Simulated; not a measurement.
## Lattice dynamics of GaP (P6_3mc)

Task: relax GaP (P6_3mc), then find its harmonic phonons.

Main program and level: unnamed code; DFT LDA, scalar-relativistic, plane waves, PAW; PAW set soft_1.

Most raw output is cut from this account.

## Step 1: The structure

It takes space group P6_3mc (No. 186, hexagonal). The conventional cell has a = 3.842 Å, b = 3.842 Å, c = 6.333 Å, α = 90.00°, β = 90.00°, γ = 120.00°. Nearest to Ga lie 4 P at 2.36 to 2.37 Å. Nearest to P lie 4 Ga at 2.36 to 2.37 Å. Farther neighbours are not listed.

## Step 2: Bringing the structure to rest

Harmonic phonons are second derivatives at a point where the forces vanish, and they are wanted at zero stress, so atoms and cell are relaxed first.

File input.yaml:

```yaml
crystal:
  lattice:
    - [3.8417188846, 0.0, 0.0]
    - [-1.9208594423, 3.3270261483, 0.0]
    - [0.0, 0.0, 6.33293273]
  atoms:
    - { symbol: Ga, position: [0.66666667, 0.33333333, 0.50005449] }
    - { symbol: Ga, position: [0.33333333, 0.66666667, 5.449e-05] }
    - { symbol: P, position: [0.66666667, 0.33333333, 0.87394551] }
    - { symbol: P, position: [0.33333333, 0.66666667, 0.37394551] }
kpoints:
  mp_grid: { grid: [9, 9, 4] }
hamiltonian:
  xc: lda
  pseudopotentials: { kind: paw, paw: { folder: soft_1 }, xc_functional: pbe }
scf:
  occupations: { method: gaussian, width: 0.02 }
output:
  forces: true
  stress: true
  eigenvalues: true
relax:
  adjacent_minimum: "off"
  f_tol: 0.005
  max_steps: 80
  cell: { stress_tol: 0.05 }
```

Launch:

```sh
$ dft run input.yaml --threads 4 --pin off --max-ram 8192MiB --backend cpu --events-out ev --progress --plain --runs-dir out
```

Elapsed: 31 s, on 4 threads of AMD EPYC (Zen 3), shared host; peak memory 0.39 GiB.

Relaxation path:

```tsv
step	energy less that of the first step (eV)	largest force component (eV/Å)	pressure (GPa)	volume (Å³)
1	0.0000	0.0080	-2.76	80.94
2	-0.0218	0.0012	-0.82	79.04
3	-0.0238	0.0006	0.05	78.27
4	-0.0238	0.0002	0.00	78.31
5*	-0.0234	0.0003	0.00	78.31
```

Relaxation steps marked * repeat the geometry before them on a plane-wave basis chosen anew for their cell, so energy and pressure can jump there.

The run keeps the 12 symmetry operations that it works with, so distortions that break them were not tested.

```tsv
conventional cell, symmetrised	before	after	change
a (Å)	3.842	3.799	-1.1 %
b (Å)	3.842	3.799	-1.1 %
c (Å)	6.333	6.265	-1.1 %
volume (Å³/atom)	20.24	19.58	-3.3 %
```

Final coordinates:

```xyz
4
Lattice="3.7991 0.0000 0.0000 -1.8995 3.2901 0.0000 0.0000 0.0000 6.2652" Properties=species:S:1:pos:R:3 pbc="T T T"
Ga    1.8995    1.0967    3.1333
Ga    0.0000    2.1934    0.0007
P     1.8995    1.0967    5.4751
P     0.0000    2.1934    2.3425
```

This step gave:

```yaml
pressure: -0.001913 GPa
gap_on_the_k_mesh: 1.286 eV
volume_per_atom: 19.58 Å³
direct_gap_on_mesh: 1.286 eV
```

In this step the volume went from 20.24 to 19.58 Å³/atom.

## Step 3: Tight relaxation

Phonons need a cell at rest on their own settings, so the relaxation is repeated with tight tolerances on forces and stress, using the mesh and the filling of the phonon run that follows.

File input.yaml:

```yaml
crystal:
  lattice:
    - [3.7990721873, 0.0, 0.0]
    - [-1.8995360937, 3.290093025, 0.0]
    - [0.0, 0.0, 6.2651922563]
  atoms:
    - { symbol: Ga, position: [0.6666666667, 0.3333333333, 0.5001089093] }
    - { symbol: Ga, position: [0.3333333333, 0.6666666667, 0.0001089093] }
    - { symbol: P, position: [0.6666666667, 0.3333333333, 0.8738910907] }
    - { symbol: P, position: [0.3333333333, 0.6666666667, 0.3738910907] }
kpoints:
  mp_grid: { grid: [9, 9, 4] }
hamiltonian:
  xc: lda
  pseudopotentials: { kind: paw, paw: { folder: soft_1 }, xc_functional: pbe }
scf:
  occupations: { method: fixed }
output:
  forces: true
  stress: true
  eigenvalues: true
  write_density: true
  write_potential: true
  elf: true
  volumetric_format: npy
relax:
  adjacent_minimum: "off"
  f_tol: 0.001
  max_steps: 60
  cell: { stress_tol: 0.01 }
```

The job ended after 15 s (4 threads; peak memory 0.39 GiB).

Little changed from the start: no atom moved by 0.005 Å and no cell edge by 0.1 %.

This step gave:

```
pressure : -0.001915 GPa
```

Electrostatic potential energy in the ac plane at fractional y = 0.333, with atoms of Ga and P within 0.2 Å of it. With pseudopotentials it is smooth inside the atoms' cores, unlike the true potential.

Values in eV, 23 rows by 14 columns, each cell a mean:
```
  6   5   4   5   6   6   1 -12 -29 -35 -33 -19  -3   5
  7   7   6   6   7   5  -5 -25 -39 -41 -41 -33 -12   2
  7   8   8   8   8   5  -8 -31 -40 -41 -41 -37 -16   1
  8   9  10  10   9   6  -5 -26 -40 -41 -41 -34 -12   3
  9  10  10  10  10   7   1 -13 -30 -36 -34 -20  -3   5
 10  11  11  11  10   9   6   2  -6 -11  -9  -1   5   8
 10  11  11  11  11  10   8   6   3   2   2   5   7   9
 10  11  11  11  11   9   7   4   1  -1   0   3   6   9
  9  10  11  11  10   8   4  -2  -1   3   1  -2   1   6
  9  10  10  10   9   6  -1   1  16  21  20   5  -2   4
  8   9   9   9   8   4  -2  10  25  26  26  19   0   1
  7   8   8   8   7   4  -2  11  25  26  26  20   0   1
  7   7   6   7   7   5  -2   4  21  25  25  10  -2   2
  7   6   5   5   6   6   2  -2   2   7   4  -2   0   5
  7   6   5   5   6   7   6   3  -1  -2  -2   1   5   7
  8   7   6   7   8   9   9   8   6   6   6   7   9   9
  9   9   8   8   9  10  10  10   9   9   9  10  10  10
 10  10   9   9  10  10  11  11  11  10  11  11  11  11
 10  10  10  10  10  10  11  11  11  11  11  11  11  11
 10   9   9   9   9  10  10  11  11  11  11  11  11  10
  8   7   7   7   8   9  10  10   9   9   9  10  10   9
  7   6   4   5   6   8   8   7   5   4   5   7   8   8
  7   5   3   4   5   7   6   2  -4  -9  -7   0   5   7
```
Columns run along a (3.8 Å; values clipped at the 3rd and 97th percentile), rows up along c (6.3 Å). Atoms in or near the plane, at fractional coordinates: Ga at (0.67, 0.50), P at (0.67, 0.87).

ELF in the ac plane at fractional y = 0.333, with atoms of Ga and P within 0.2 Å of it. It is the smooth field of the valence electrons, not physical close to the nuclei.

Values, 23 rows by 14 columns, each cell a mean:
```
0.54 0.34 0.26 0.30 0.45 0.69 0.83 0.81 0.60 0.39 0.49 0.76 0.84 0.78
0.61 0.38 0.28 0.33 0.52 0.75 0.85 0.74 0.30 0.06 0.13 0.61 0.84 0.82
0.62 0.39 0.27 0.32 0.53 0.75 0.81 0.61 0.14 0.01 0.02 0.41 0.78 0.80
0.55 0.32 0.20 0.25 0.46 0.68 0.76 0.62 0.24 0.09 0.13 0.48 0.74 0.74
0.43 0.22 0.12 0.17 0.34 0.58 0.72 0.74 0.66 0.59 0.62 0.72 0.74 0.66
0.28 0.12 0.06 0.08 0.21 0.44 0.67 0.80 0.87 0.90 0.89 0.83 0.73 0.55
0.18 0.07 0.03 0.05 0.13 0.32 0.56 0.71 0.80 0.82 0.81 0.75 0.63 0.43
0.14 0.07 0.04 0.05 0.11 0.24 0.39 0.46 0.48 0.49 0.49 0.47 0.42 0.31
0.18 0.12 0.10 0.11 0.16 0.23 0.27 0.28 0.25 0.23 0.24 0.27 0.27 0.25
0.27 0.25 0.23 0.24 0.27 0.27 0.26 0.22 0.13 0.07 0.09 0.19 0.25 0.26
0.41 0.44 0.44 0.44 0.44 0.35 0.27 0.17 0.04 0.04 0.03 0.11 0.24 0.29
0.54 0.60 0.59 0.60 0.58 0.43 0.29 0.16 0.03 0.06 0.03 0.10 0.24 0.34
0.65 0.68 0.67 0.68 0.67 0.53 0.33 0.21 0.09 0.04 0.05 0.16 0.28 0.42
0.69 0.70 0.68 0.69 0.70 0.61 0.40 0.28 0.22 0.18 0.20 0.25 0.33 0.51
0.65 0.66 0.64 0.65 0.66 0.60 0.44 0.31 0.26 0.25 0.25 0.27 0.37 0.54
0.55 0.58 0.58 0.58 0.56 0.49 0.38 0.29 0.23 0.21 0.21 0.25 0.33 0.44
0.42 0.49 0.52 0.50 0.45 0.35 0.24 0.17 0.14 0.13 0.13 0.15 0.20 0.29
0.29 0.38 0.43 0.41 0.33 0.23 0.13 0.08 0.06 0.05 0.05 0.06 0.10 0.17
0.19 0.27 0.31 0.29 0.23 0.14 0.08 0.05 0.04 0.04 0.04 0.04 0.06 0.10
0.18 0.23 0.25 0.24 0.20 0.15 0.12 0.11 0.11 0.11 0.11 0.11 0.11 0.13
0.23 0.23 0.23 0.23 0.23 0.25 0.28 0.32 0.35 0.36 0.36 0.33 0.30 0.26
0.32 0.25 0.23 0.24 0.29 0.40 0.53 0.60 0.61 0.60 0.61 0.61 0.56 0.47
0.41 0.28 0.25 0.27 0.36 0.55 0.71 0.76 0.73 0.68 0.70 0.75 0.74 0.65
```
Columns run along a (3.8 Å), rows up along c (6.3 Å). Atoms in or near the plane, at fractional coordinates: Ga at (0.67, 0.50), P at (0.67, 0.87).

Valence density in the ac plane at fractional y = 0.333, with atoms of Ga and P within 0.2 Å of it. It is the smooth field of the valence electrons, not physical close to the nuclei.

Values in e/Å³, 23 rows by 14 columns, each cell a mean:
```
 0  0  0  0  0  0  1  1  1  1  1  1  1  0
 0  0  0  0  0  0  1  1  1  0  0  1  1  0
 0  0  0  0  0  0  1  1  0  0  0  1  1  0
 0  0  0  0  0  0  1  1  0  0  0  1  1  0
 0  0  0  0  0  0  0  1  1  1  1  1  0  0
 0  0  0  0  0  0  0  0  1  1  1  1  0  0
 0  0  0  0  0  0  0  0  1  1  1  0  0  0
 0  0  0  0  0  0  0  0  0  1  1  0  0  0
 0  0  0  0  0  0  0  0  1  1  1  1  0  0
 0  0  0  0  0  0  0  1  3  6  5  1  0  0
 0  0  0  0  0  0  1  2 13 29 21  4  1  0
 0  0  0  0  0  0  1  2 15 34 24  5  1  0
 0  0  0  0  0  0  1  1  6 12  9  2  1  0
 0  0  0  0  0  0  0  1  1  2  1  1  0  0
 0  0  0  0  0  0  0  0  0  0  0  0  0  0
 0  0  0  0  0  0  0  0  0  0  0  0  0  0
 0  0  0  0  0  0  0  0  0  0  0  0  0  0
 0  0  0  0  0  0  0  0  0  0  0  0  0  0
 0  0  0  0  0  0  0  0  0  0  0  0  0  0
 0  0  0  0  0  0  0  0  0  0  0  0  0  0
 0  0  0  0  0  0  0  0  0  0  0  0  0  0
 0  0  0  0  0  0  0  0  0  0  0  0  0  0
 0  0  0  0  0  0  0  0  0  1  0  0  0  0
```
Columns run along a (3.8 Å), rows up along c (6.3 Å). Atoms in or near the plane, at fractional coordinates: Ga at (0.67, 0.50), P at (0.67, 0.87).

The largest force component left is 0.26 meV/Å and the pressure is -0.002 GPa, within the tolerances set. The cell now holds 19.58 Å³/atom.

## Step 4: Modes at Γ

The zone centre is the only wavevector solved here; it holds the modes that light can see, as far as symmetry allows. No field response is asked.

Changes to input.yaml since step 3:

```diff
@@ -18,13 +18,4 @@
 output:
-  forces: true
-  stress: true
   eigenvalues: true
-  write_density: true
-  write_potential: true
-  elf: true
-  volumetric_format: npy
-relax:
-  adjacent_minimum: "off"
-  f_tol: 0.001
-  max_steps: 60
-  cell: { stress_tol: 0.01 }
+phonons:
+  method: dfpt
```

Elapsed: 87 s, on 4 threads; peak memory 0.85 GiB.

Numbers from this step:

- sum-rule residual before enforcement: 1.57e-4 eV/Å²
- point group: 6mm
- highest optical mode at the zone centre (no LO-TO term): 374.3 cm⁻¹
- lowest optical zone-centre mode: 75.6 cm⁻¹

Without the LO-TO term. Patterns of degenerate modes are one choice out of their space. Modes at Γ, with each element's share of the kinetic energy:

```tsv
mode	frequency (cm⁻¹)	symmetry	Ga %	P %
1	0.0	acoustic	69	31
2	0.0	acoustic	69	31
3	0.0	acoustic	69	31
4	75.6	E2	73	27
5	75.6	E2	73	27
6	232.5	B1	98	2
7	357.1	E2	27	73
8	357.1	E2	27	73
9	362.8	A1	31	69
10	365.8	E1	31	69
11	365.8	E1	31	69
12	374.3	B1	2	98
```

Displacements in mode 4 (75.6 cm⁻¹), the largest set to 1:
```
Ga1  1.00  0.00  0.00
Ga2 -1.00  0.00  0.00
P3  -0.91  0.00  0.00
P4   0.91  0.00  0.00
```

Displacements in mode 12 (374.3 cm⁻¹), the largest set to 1:
```
Ga1  0.00  0.00 -0.10
Ga2  0.00  0.00  0.10
P3   0.00  0.00  1.00
P4   0.00  0.00 -1.00
```

Before it was imposed, the acoustic sum rule was missed by 1.6e-4 eV/Å². Small misses are needed for a sound result but don't prove that mesh and cutoff are converged. The lowest optical mode is real, 75.6 cm⁻¹.

## Step 5: Results

```yaml
space_group_after_relaxation_within_0p01_a: P6_3mc
volume_per_atom: 19.6 Å³
gap_on_the_k_mesh: 1.29 eV
highest_optical_mode_at_the_zone_centre_no_lo_to_term: 374 cm⁻¹
lowest_optical_zone_centre_mode: 75.6 cm⁻¹
imaginary_modes_at_gamma_the_only_wavevector_solved: none
```

What this shows: The structure is stable against zone-centre distortions, since no mode there is imaginary; other wavevectors were not solved, so zone-boundary instabilities are untested. Without the field, the optical modes at Γ span 76 to 374 cm⁻¹. No dispersion was computed. The highest mode in this list at Γ, 374.3 cm⁻¹, is mostly motion of P (98 % of the kinetic energy). The PAW files were made for PBE and serve the other functionals too. These are harmonic frequencies at zero temperature: anharmonic shifts, linewidths and thermal expansion are left out.

[Logs are printed without paths, hosts, clocks, repeated set-up lines and the standing remarks that a program may print on its own settings, such as how far it seeks lower states.]

[Hosts, paths, dates, database ids (printed as entryN), source tags and the programs' standing remarks are cut or masked in the printed files.]
